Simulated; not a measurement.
Computed results, one entry a study. Some values are withheld and marked by numbers in brackets.

```json
{"subject": "Lattice dynamics of TiO2 (Rutile, P4_2/mnm)", "lattice_ang": [[4.6434, 0.0, 0.0], [0.0, 4.6434, 0.0], [0.0, 0.0, 2.9638]], "atoms": [["Ti", 1.0, 1.0, 0.0], ["Ti", 0.5, 0.5, 0.5], ["O", 0.3051, 0.3051, 0.0], ["O", 0.1949, 0.8051, 0.5], ["O", 0.6949, 0.6949, 0.0], ["O", 0.8051, 0.1949, 0.5]], "method": "DFT PBE, scalar-relativistic, plane waves, PAW", "program": "unnamed code", "settings_of_one_run": "cutoff 420 eV, 6×6×8 k-mesh, fixed occupations, PAW set soft 2", "cost": "3 runs, 3.7 min in all on 4 threads of Intel Xeon at 2.50GHz (Skylake/Cascade Lake), shared host (the runs of this entry)", "notes": "These are harmonic frequencies at zero temperature: anharmonic shifts, linewidths and thermal expansion are left out.", "results": {"space_group_after_relaxation_within_0p01_a": "P4_2/mnm", "volume_per_atom": "10.7 Å³", "gap_on_the_k_mesh": "1.86 eV", "highest_optical_mode_at_the_zone_centre_no_lo_to_term": "771 cm⁻¹", "top_of_the_zone_centre_spectrum_with_the_field": "771 cm⁻¹", "lowest_optical_zone_centre_mode": "[1]", "mean_high_frequency_dielectric_constant": "7.85", "largest_born_charge_third_of_the_trace": "6.72 e", "imaginary_modes_at_gamma_the_only_wavevector_solved": "yes"}}
```

Fill in the bracketed values.

[1] lowest optical zone-centre mode (TiO2 (Rutile, P4_2/mnm)): -107 cm⁻¹. A zone-centre mode is imaginary (107.2i cm⁻¹), so this structure is not a minimum of the energy.

[Logs are printed without paths, hosts, clocks, repeated set-up lines and the standing remarks that a program may print on its own settings, such as how far it seeks lower states.]

[Hosts, paths, dates, database ids (printed as entryN), source tags and the programs' standing remarks are cut or masked in the printed files.]
